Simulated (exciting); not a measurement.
Consider CdS (Greenockite), space group P6_3mc.

```xyz
4
Lattice="4.1500 0.0000 0.0000 -2.0750 3.5940 0.0000 0.0000 0.0000 6.7370" Properties=species:S:1:pos:R:3 pbc="T T T"
Cd    2.0750    1.1980    3.3685
Cd    0.0000    2.3960    0.0000
S     2.0750    1.1980    5.8949
S     0.0000    2.3960    2.5264
```

Absorber: atom 3, with 4 Cd at 2.53 Å (tetrahedral, site symmetry 3m). Method: exciting, all-electron LAPW+lo, PBE, exchange and screened direct term (singlet BSE), 4×4×2 shifted k points, 35 conduction bands, |G+q| up to 3 bohr⁻¹, full RPA screening with nempty = 65, Lorentzian half width 0.45 eV.

The database entry behind the starting cell differs from later determinations by our own check (about 0.35 % long), so it need not match the best structure at ambient conditions.

Predict the S K near-edge structure at this level.

Bound core exciton? Undecided on this mesh: the first bright state (over 5 % of the brightest) lies at 0.68 eV from the Kohn–Sham onset and at -0.45 eV from the lowest bare transition of its own mesh; weaker or dark states reach down to 0.38 eV. Maxima (height): 1.3 eV (1.00), 3.6 eV (0.80), 5.2 eV (0.52) and 12.7 eV (0.36).

Energy from the Kohn–Sham onset, core level to the lowest empty state found on the meshes used; Im ε in relative units:

```csv
E (eV),Im ε
-3.0,0.02
-2.5,0.03
-2.0,0.04
-1.5,0.05
-1.0,0.07
-0.5,0.10
0.0,0.18
0.5,0.40
1.0,0.80
1.5,0.96
2.0,0.82
2.5,0.69
3.0,0.67
3.5,0.79
4.0,0.59
4.5,0.45
5.0,0.51
5.5,0.52
6.0,0.43
6.5,0.32
7.0,0.26
7.5,0.26
8.0,0.26
8.5,0.23
9.0,0.18
9.5,0.17
10.0,0.20
10.5,0.22
11.0,0.22
11.5,0.26
12.0,0.31
12.5,0.36
13.0,0.36
13.5,0.30
14.0,0.27
14.5,0.25
15.0,0.21
15.5,0.20
16.0,0.20
16.5,0.19
17.0,0.18
17.5,0.18
18.0,0.16
18.5,0.16
19.0,0.14
19.5,0.14
20.0,0.13
```

With 32 k points the binding energies are rough, and fine structure above the first lines is partly noise of the mesh. The kernel cutoff is low for a compact core orbital, so the effect of exchange is a lower bound. The zero comes from the unshifted 4×4×2 ground-state mesh; it is exact only where the band minimum lies on that mesh. The Kohn–Sham onset, 2400 eV, is no photon energy (tabulated edge of the element: 2472 eV): the scale needs a rigid shift. No quasiparticle correction widens the gap or stretches the bands. Vibrations and energy-dependent lifetimes are left out. The structure is a published determination, not relaxed.

Measured cost of this study's runs, whether or not they are used above (exciting, PBE, LAPW, CdS, 4 atoms, k-mesh 4×4×2), all on 4 MPI ranks of Intel Xeon at 2.70GHz, shared host:

| run | empty bands | runs | wall time |
| --- | --- | --- | --- |
| SCF | – | 2 | 40 to 48 s each |
| core-level BSE | 35 | 1 | 19 min |

Each time is that of one step. Some steps read the files of earlier runs, which need not all be listed here.

[Banner, clock and machine lines of the logs are left out without a mark of their own.]

[Logs are printed without paths, hosts, clocks, repeated set-up lines and the standing remarks that a program may print on its own settings, such as how far it seeks lower states.]

[Hosts, paths, dates, database ids (printed as entryN), source tags and the programs' standing remarks are cut or masked in the printed files.]
